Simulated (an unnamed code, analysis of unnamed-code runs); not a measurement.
**V_Cl (0) in a 48-atom cell of SrCl2 (Fm-3m)**

One charge state (0) of a vacancy in SrCl2 (Fm-3m), run in a cell of 48 host atoms with 1 Cl taken out.

Calculated with the unnamed code; plane-wave PAW DFT, LDA; relaxation and single points of a defect supercell.

## 1. Set-up

The cell holds 47 atoms: 16 Sr and 31 Cl. Its edges and angles: a = 11.781 Å, b = 11.781 Å, c = 11.781 Å, α = 109.5°, β = 109.5°, γ = 109.5°. It derives from SrCl2 (space group Fm-3m). Nearest the centre at fractional (0.500, 0.500, 0.250): Sr7 at 2.95 Å, Sr10 at 2.95 Å, Sr16 at 2.95 Å, Sr11 at 2.95 Å, Cl41 at 3.40 Å, Cl43 at 3.40 Å, Cl37 at 3.40 Å, Cl38 at 3.40 Å.

Screening for the image-charge correction: ε∞ = 3.02, ε0 = 7.80, from a response run on this crystal (DFPT, PBEsol) at that run's own cell.

The cell's shortest repeat is 11.8 Å.

Spin is on, and the cell's moment is fixed at 1 μB.

## 2. Geometry, LDA

Each atom starts 0.05 Å or so off its site in a random direction: a symmetric start keeps its symmetry, and would miss off-centre moves and Jahn–Teller distortions. Forces are taken at the zone centre alone. The electron count is odd, so at least one spin is unpaired; this run locks the moment at 1 μB.

File q0_M1.relax_smeared/input.yaml:

```yaml
crystal:
  lattice:
    - [-6.80191776, 6.80191776, 6.80191776]
    - [6.80191776, -6.80191776, 6.80191776]
    - [6.80191776, 6.80191776, -6.80191776]
  atoms:
    - { symbol: Sr, position: [0.0, 0.0, 0.0] }
    - { symbol: Sr, position: [0.0, 0.25, 0.75] }
    - { symbol: Sr, position: [0.0, 0.5, 0.5] }
    - { symbol: Sr, position: [0.0, 0.75, 0.25] }
    - { symbol: Sr, position: [0.25, 0.0, 0.75] }
    - { symbol: Sr, position: [0.25, 0.25, 0.5] }
    - { symbol: Sr, position: [0.25, 0.5, 0.25] }
    - { symbol: Sr, position: [0.25, 0.75, 0.0] }
    - { symbol: Sr, position: [0.5, 0.0, 0.5] }
    - { symbol: Sr, position: [0.5, 0.25, 0.25] }
    - { symbol: Sr, position: [0.5, 0.5, 0.0] }
    - { symbol: Sr, position: [0.5, 0.75, 0.75] }
    - { symbol: Sr, position: [0.75, 0.0, 0.25] }
    - { symbol: Sr, position: [0.75, 0.25, 0.0] }
    - { symbol: Sr, position: [0.75, 0.5, 0.75] }
    - { symbol: Sr, position: [0.75, 0.75, 0.5] }
    - { symbol: Cl, position: [0.0, 0.0, 0.25] }
    - { symbol: Cl, position: [0.0, 0.25, 0.0] }
    - { symbol: Cl, position: [0.0, 0.5, 0.75] }
    - { symbol: Cl, position: [0.0, 0.75, 0.5] }
    - { symbol: Cl, position: [0.25, 0.0, 0.0] }
    - { symbol: Cl, position: [0.25, 0.25, 0.75] }
    - { symbol: Cl, position: [0.25, 0.5, 0.5] }
    - { symbol: Cl, position: [0.25, 0.75, 0.25] }
    - { symbol: Cl, position: [0.5, 0.0, 0.75] }
    - { symbol: Cl, position: [0.5, 0.25, 0.5] }
    - { symbol: Cl, position: [0.5, 0.5, 0.25] }
    - { symbol: Cl, position: [0.5, 0.75, 0.0] }
    - { symbol: Cl, position: [0.75, 0.0, 0.5] }
    - { symbol: Cl, position: [0.75, 0.25, 0.25] }
    - { symbol: Cl, position: [0.75, 0.5, 0.0] }
    - { symbol: Cl, position: [0.75, 0.75, 0.75] }
    - { symbol: Cl, position: [0.0, 0.0, 0.75] }
    - { symbol: Cl, position: [0.0, 0.25, 0.5] }
    - { symbol: Cl, position: [0.0, 0.5, 0.25] }
    - { symbol: Cl, position: [0.0, 0.75, 0.0] }
    - { symbol: Cl, position: [0.25, 0.0, 0.5] }
    - { symbol: Cl, position: [0.25, 0.25, 0.25] }
    - { symbol: Cl, position: [0.25, 0.5, 0.0] }
    - { symbol: Cl, position: [0.25, 0.75, 0.75] }
    - { symbol: Cl, position: [0.5, 0.0, 0.25] }
    - { symbol: Cl, position: [0.5, 0.25, 0.0] }
    - { symbol: Cl, position: [0.5, 0.5, 0.75] }
    - { symbol: Cl, position: [0.5, 0.75, 0.5] }
    - { symbol: Cl, position: [0.75, 0.0, 0.0] }
    - { symbol: Cl, position: [0.75, 0.25, 0.75] }
    - { symbol: Cl, position: [0.75, 0.5, 0.5] }
    - { symbol: Cl, position: [0.75, 0.75, 0.25] }
  supercell: [1, 1, 1]
  defects: [{ vacancy: 26 }]
basis:
  ecutwfc: 420
  xc_grid: 2
hamiltonian:
  xc: lda
kpoints:
  mp_grid: { grid: [1, 1, 1] }
magnetization:
  spin_polarized: true
  initial_magnetization: 1
  spin_locking: { lock_magnetization: hard }
scf:
  occupations: { method: fermi_dirac, width: 0.01 }
  max_iter: 100
output:
  forces: true
  charged_corrections: { epsilon: 3.02, static_epsilon: 7.8 }
relax:
  f_tol: 0.01
  max_steps: 80
  random_displacement: { amplitude: 0.05, seed: 8 }
checkpoint:
  write: "../q0_M1.relax_smeared.run"
  compress: false
  write_wavefunctions: true
  write_every: 100000
```

Launch:

```
$ dft run input.yaml --threads 4 --pin off --max-ram 7536MiB --backend cpu --events-out ev --progress --plain --runs-dir out
```

Numbers of over 12 decimals in the logs are rounded to 6 here.

The log of the run:

```text
[... repeated set-up lines and file paths are left out, and long positions are rounded to six places ...]
Engine: dft, x86_64-unknown-linux-gnu
Pseudopotentials: kind: paw
Pseudopotential: Sr, paw, valence charge 10, recommended cutoff 420 eV (normal), Sr.paw
Pseudopotential: Cl, paw, valence charge 7, recommended cutoff 420 eV (normal), Cl.paw
Functional definition: SPW92
  exchange = slater_x
  correlation = pw_c
Crystal: 47 atoms, lattice volume = 1258.792 Å³
Basis set: ecut = 420 eV, 24643 PW (Γ), exchange–correlation on 160×160×160 points (8 copies of the dense FFT grid, shifted against one another)
Bands: 236, of which v1, the nominal top of the filled ones, is band 189 counted from 1 (188 counted from 0)
Symmetry: 1 space group operations
k-points: 1
Non-local potential: Sr, projectors of the file, l = 0: 3, l = 1: 2, l = 2: 2
Non-local potential: Cl, projectors of the file, l = 0: 2, l = 1: 2, l = 2: 2
PAW form: soft (Blöchl's): semilocal exchange-correlation on the pseudo side does not see the compensation charge
PAW frozen core: Sr, regenerated for the run's functional, and the local potential with it (the file was generated under x = pbe(κ = 0.804, μ = 0.219515), c = pbe(β = 0.066725))
PAW frozen core: Cl, regenerated for the run's functional, and the local potential with it (the file was generated under x = pbe(κ = 0.804, μ = 0.219515), c = pbe(β = 0.066725))
PAW one-centre angular grid: Sr, 110 points (default); XC on 64 Gauss nodes
PAW one-centre angular grid: Cl, 110 points (default); XC on 64 Gauss nodes
Initial density: superposition of atomic densities (chi_scale 0.1, normalization cell, long waves kept (reshape's long-wave potential 0.17 eV rms))
Starting moments: Σ|m| = 1 μB on 47 of 47 sites
Initial wavefunctions: pseudopotential atomic-orbital guess
Functional: x = slater, c = lda
SCF iter   1: F=—  HF=-87614.270011 eV  |F-HF|=—  |Δ(HF+E_count)|=         —  Δρ=2.30e-2 (↑2.30e-2 ↓2.30e-2)  dr2=5.30e1  dr2_m=3.09e-2  M=1.000 μB ∫|m|=1.020 μB  β_m=0.30  ethr=3.10e-3  ⟨swp⟩=12.0  Hψ=3009  notcnv=0  defer=26
preconditioner: auto → Resta (q_TF=auto, 2.232 Å⁻¹)  ε∞=4.2  [insulator: Δε(μ)=1.125 eV  Ē_g=9.250 eV  σ=0.010 eV  W_gap=1.00  n_scr=224 (ndim 8)  ℏωp=16.5 eV  f_vac=0.006  D(μ)=0.00/eV (n_scr^D=0)  ε∞_Penn≈4.2]
spin=Collinear: Resta preconditioning applied to the charge; magnetization (m = ρ↑ − ρ↓) channel mixes plain (no charge-response kernel on spin).
SCF iter   2: F=—  HF=-87602.198347 eV  |F-HF|=—  |Δ(HF+E_count)|=    1.21e1  Δρ=1.40e-2 (↑1.39e-2 ↓1.40e-2)  dr2=2.18e1  dr2_m=1.65e-2  M=1.000 μB ∫|m|=1.015 μB  β_m=0.54  ethr=3.10e-3  ⟨swp⟩=4.0  Hψ=945  notcnv=0  defer=82
SCF iter   3: F=—  HF=-87593.034235 eV  |F-HF|=—  |Δ(HF+E_count)|=    9.16e0  Δρ=3.62e-3 (↑3.54e-3 ↓3.62e-3)  dr2=1.49e0  dr2_m=5.97e-4  M=1.000 μB ∫|m|=1.017 μB  β_m=0.77  ethr=3.10e-3  ⟨swp⟩=5.5  Hψ=815  notcnv=0  defer=82
SCF iter   4: F=—  HF=-87592.522200 eV  |F-HF|=—  |Δ(HF+E_count)|=   5.12e-1  Δρ=1.39e-3 (↑1.39e-3 ↓1.39e-3)  dr2=1.29e-1  dr2_m=7.87e-5  M=1.000 μB ∫|m|=1.026 μB  β_m=0.85  ethr=3.94e-4  ⟨swp⟩=3.0  Hψ=1073  notcnv=0  defer=87
SCF iter   5: F=—  HF=-87592.512016 eV  |F-HF|=—  |Δ(HF+E_count)|=   1.02e-2  Δρ=2.79e-4 (↑2.79e-4 ↓2.66e-4)  dr2=6.25e-3  dr2_m=5.51e-6  M=1.000 μB ∫|m|=1.024 μB  β_m=0.93  ethr=3.43e-5  ⟨swp⟩=4.0  Hψ=779  notcnv=0  defer=87
SCF iter   6: F=—  HF=-87592.516126 eV  |F-HF|=—  |Δ(HF+E_count)|=   4.11e-3  Δρ=6.63e-5 (↑6.63e-5 ↓6.29e-5)  dr2=2.77e-4  dr2_m=2.27e-6  M=1.000 μB ∫|m|=1.023 μB  β_m=0.96  ethr=1.66e-6  ⟨swp⟩=3.0  Hψ=586  notcnv=0  defer=87
SCF iter   7: F=—  HF=-87592.518113 eV  |F-HF|=—  |Δ(HF+E_count)|=   1.99e-3  Δρ=2.28e-5 (↑2.21e-5 ↓2.28e-5)  dr2=3.26e-5  dr2_m=7.62e-8  M=1.000 μB ∫|m|=1.023 μB  β_m=0.93  ethr=7.35e-8  ⟨swp⟩=2.0  Hψ=706  notcnv=0  defer=87
SCF iter   8: F=—  HF=-87592.518121 eV  |F-HF|=—  |Δ(HF+E_count)|=   7.47e-6  Δρ=6.34e-6 (↑6.34e-6 ↓5.96e-6)  dr2=2.69e-6  dr2_m=1.51e-9  M=1.000 μB ∫|m|=1.023 μB  β_m=0.96  ethr=8.64e-9  ⟨swp⟩=2.0  Hψ=634  notcnv=0  defer=87
SCF iter   9: F=-87592.518121 eV  HF=-87592.518121 eV  |F-HF|=8.89e-9  |Δ(HF+E_count)|=   8.96e-8  Δρ=9.06e-7 (↑8.74e-7 ↓9.06e-7)  dr2=5.37e-8  dr2_m=2.84e-10  M=1.000 μB ∫|m|=1.023 μB  ethr=6.63e-10  ⟨swp⟩=4.0  Hψ=1291  notcnv=0
SCF 1 converged in 9 iterations: F = -87592.518121 eV  dr2 = 5.37e-8
  greatest PAW one-centre occupation: 0.987 electrons in one spin orbital (limit 2), on the Sr atom at site 6 (counted from 0), in its partial waves of l = 0
relax step   1: F+E_penalty+E_count = -87592.51812075 eV  Δ(F+E_penalty+E_count) = +0.000e0 eV  max|allowed force component| = 3.040e-1 eV/Å  Δτ_max = 0.0000 Å  (9 SCF iters, dr2 threshold 2.50e-6 eV, accepted)
[... the SCF cycles and remarks between the steps are left out from here to the last step ...]
relax step   2: F+E_penalty+E_count = -87592.72458135 eV  Δ(F+E_penalty+E_count) = -2.065e-1 eV  max|allowed force component| = 1.845e-1 eV/Å  Δτ_max = 0.1193 Å  (6 SCF iters, dr2 threshold 5.78e-6 eV, accepted)
relax step   3: F+E_penalty+E_count = -87592.76629568 eV  Δ(F+E_penalty+E_count) = -4.171e-2 eV  max|allowed force component| = 4.010e-3 eV/Å  Δτ_max = 0.0355 Å  (6 SCF iters, dr2 threshold 2.13e-6 eV, accepted)
iter 1 solved again at ethr=3.31e-11 eV; its pass at ethr=3.10e-3 eV (dr2=1.25e-7 eV) is discarded
SCF iter   1: F=—  HF=-87592.766296 eV  |F-HF|=—  |Δ(HF+E_count)|=         —  Δρ=1.21e-6 (↑1.20e-6 ↓1.21e-6)  dr2=1.25e-7  dr2_m=8.85e-11  M=1.000 μB ∫|m|=1.025 μB  β_m=0.30  ethr=3.31e-11  ⟨swp⟩=1.0  Hψ=1314  notcnv=0  defer=87
SCF iter   2: F=-87592.766296 eV  HF=-87592.766296 eV  |F-HF|=2.57e-8  |Δ(HF+E_count)|=   9.27e-9  Δρ=8.40e-7 (↑8.37e-7 ↓8.40e-7)  dr2=6.63e-8  dr2_m=5.03e-11  M=1.000 μB ∫|m|=1.025 μB  ethr=2.65e-11  ⟨swp⟩=2.0  Hψ=1051  notcnv=0
SCF 4 converged in 2 iterations: F = -87592.766296 eV  dr2 = 6.63e-8
relax step   4: F+E_penalty+E_count = -87592.76629570 eV  Δ(F+E_penalty+E_count) = -1.733e-8 eV  max|allowed force component| = 4.020e-3 eV/Å  Δτ_max = 0.0000 Å  (2 SCF iters, accepted)
NSCF: frozen V_eff on 1 k-points
the band table was solved once a step of the walk had ended and its energy, with any forces and stress, was formed, with the checks that follow a solve (2287 applications of the Hamiltonian). They found nothing against the state; [...]
SCF converged after 2 iterations
Magnetization: 1.0000 μB (189.0000 up, 188.0000 down)
Absolute magnetization: 1.0248 μB (∫|ρ↑−ρ↓|, with the PAW one-centre terms)
Spin contamination: 0.0007 ħ² per cell (⟨S²⟩ above its minimum at these occupations)
Per-site moments (μB) at R_I (Å): [(0.00145106, 1.210829), (0.00145349, 1.211675), (0.00145704, 1.211056), [... 44 left out ...]
Free energy (F): -87592.766296 eV
Harris-Foulkes:  -87592.766296 eV  (|F-HF|=2.57e-8)
Internal energy: -87592.766296 eV  (E = F + TS)
E sigma→0 (E₀):  -87592.766296 eV
Fermi energy:    7.849605 (↑ 8.071357, ↓ 5.771662) eV
--- Per-component energies (eV) ---
  E_band       = -2211.167000
  E_kinetic    = 8954.589666
  E_local      = -18466.602063  (includes V_loc(G=0)·N_el)
  E_nonlocal   = 4234.834760
  E_hartree    = 5044.845382
  E_xc         = -6050.875295
  E_vxc        = -6383.155981  (∫ρ·V_xc dr)
  E_paw        = -60937.996411  (= ΣΔE_a)
  E_vpaw       = -640.528049  (= ΣTr[D̂ρ^β])
  E_aug_tail   = 0.003064  (compensation charges beyond the density's cutoff)
  E_ewald      = -20382.176809
  E_core_change = 10.611411  (= ΣΔE_core)
  E_smearing   = -0.000000  (= −TS)
  E_closure    = 0.000000  (closes the sum)
  Σ components = -87592.766296   (vs F -87592.766296, Δ=0.00e0)
--- Forces (eV/Å), atoms counted from 1 ---
  atom   1  Sr    -0.00092150    -0.00103660    -0.00060942
  atom   2  Sr    -0.00127211    -0.00155453    -0.00010557
  [... 4 atoms left out ...]
  atom   7  Sr     0.00228583    -0.00085423    -0.00003352
  [... 2 atoms left out ...]
  atom  10  Sr    -0.00051428     0.00050853    -0.00003063
  atom  11  Sr    -0.00069807     0.00233060    -0.00070976
  [... 4 atoms left out ...]
  atom  16  Sr     0.00115975    -0.00013241    -0.00037622
  [... 20 atoms left out ...]
  atom  37  Cl    -0.00250916    -0.00148462     0.00083271
  atom  38  Cl    -0.00026217    -0.00072149    -0.00253741
  [... 2 atoms left out ...]
  atom  41  Cl    -0.00025292    -0.00014640    -0.00131002
  [... 1 atom left out ...]
  atom  43  Cl    -0.00283608    -0.00099321    -0.00053933
  [... 2 atoms left out ...]
  atom  46  Cl     0.00075998     0.00401977    -0.00030960
  atom  47  Cl     0.00101582     0.00017960     0.00323711
  max |Σ_I F_I| component: 3.10e-5 eV/Å
--- Band table (eV) ---
  k-point 0 ↑: bands = ["-29.0554", "-29.0512", "-29.0510", "-29.0510", [... 228 left out ...] "10.6633", "11.0202", "11.0202", "11.0203"]
  k-point 0 ↓: bands = ["-29.0541", "-29.0503", "-29.0501", "-29.0500", [... 228 left out ...] "10.7094", "11.0367", "11.0368", "11.0369"]
--- Relaxed structure (4 steps of the walk, 4 accepted, 0 SCFs on fresh bases) ---
  F+E_penalty+E_count = -87592.76629570 eV   max|allowed force component| = 4.020e-3 eV/Å
  atoms:
    - { symbol: Sr, position: [0.001207, 0.000849, 0.000841] }
    - { symbol: Sr, position: [0.001175, 0.250569, 0.751155] }
    [... 4 atoms left out ...]
    - { symbol: Sr, position: [0.247870, 0.499727, 0.250018] }
    [... 2 atoms left out ...]
    - { symbol: Sr, position: [0.499950, 0.247195, 0.249854] }
    - { symbol: Sr, position: [0.499918, 0.499637, -0.002724] }
    [... 4 atoms left out ...]
    - { symbol: Sr, position: [0.752349, 0.752071, 0.502311] }
    [... 20 atoms left out ...]
    - { symbol: Cl, position: [0.254959, 0.254519, 0.250010] }
    - { symbol: Cl, position: [0.255142, 0.499777, 0.004827] }
    [... 2 atoms left out ...]
    - { symbol: Cl, position: [0.500142, 0.254922, 0.005014] }
    [... 1 atom left out ...]
    - { symbol: Cl, position: [0.500134, 0.744990, 0.495230] }
    [... 2 atoms left out ...]
    - { symbol: Cl, position: [0.744839, 0.499604, 0.494577] }
    - { symbol: Cl, position: [0.744761, 0.744296, 0.249774] }
```

Run time: 42 s. Hardware: 4 threads of Intel Xeon Platinum 8488C (Sapphire Rapids), shared host; peak memory 1.9 GiB.

Relaxation path:

| step | energy less that of the first step (eV) | largest force component (eV/Å) |
| --- | --- | --- |
| 1 | 0.0000 | 0.3040 |
| 2 | -0.2065 | 0.1845 |
| 3 | -0.2482 | 0.0040 |
| 4 | -0.2482 | 0.0040 |

The atoms that moved most (Å, from the sites as typed, ahead of the random displacement, the mean shift of all atoms taken out):

```
atom      dx      dy      dz  length
Cl47  -0.002   0.000  -0.071   0.071
Cl46  -0.001  -0.071   0.001   0.071
Cl41   0.070   0.000   0.002   0.070
Cl38  -0.001   0.068   0.002   0.068
Cl37   0.000   0.001   0.066   0.066
Cl43  -0.064   0.001   0.001   0.064
Sr11  -0.017  -0.018   0.017   0.030
Sr10  -0.017   0.016  -0.017   0.029
```

The largest force component ends at 0.0040 eV/Å, within the tolerance of 0.01 eV/Å. The energy fell by 0.25 eV, counted from the randomly displaced start.

The atoms nearest to the centre after the run:

```csv
atom,distance (Å)
Sr7,2.969
Sr16,2.972
Sr11,2.976
Sr10,2.978
Cl47,3.328
Cl38,3.332
Cl46,3.332
Cl43,3.334
Cl41,3.334
Cl37,3.337
```

(Continued in part 2 of 2.)

[Logs are printed without paths, hosts, clocks, repeated set-up lines and the standing remarks that a program may print on its own settings, such as how far it seeks lower states.]

[Hosts, paths, dates, database ids (printed as entryN), source tags and the programs' standing remarks are cut or masked in the printed files.]

[A defect's name tells the site on which it was built; relaxed atoms can leave that site.]

[For some hosts the program warned that the k-mesh of the response run may be too coarse for force constants and the static dielectric constant; such warnings are not shown here.]
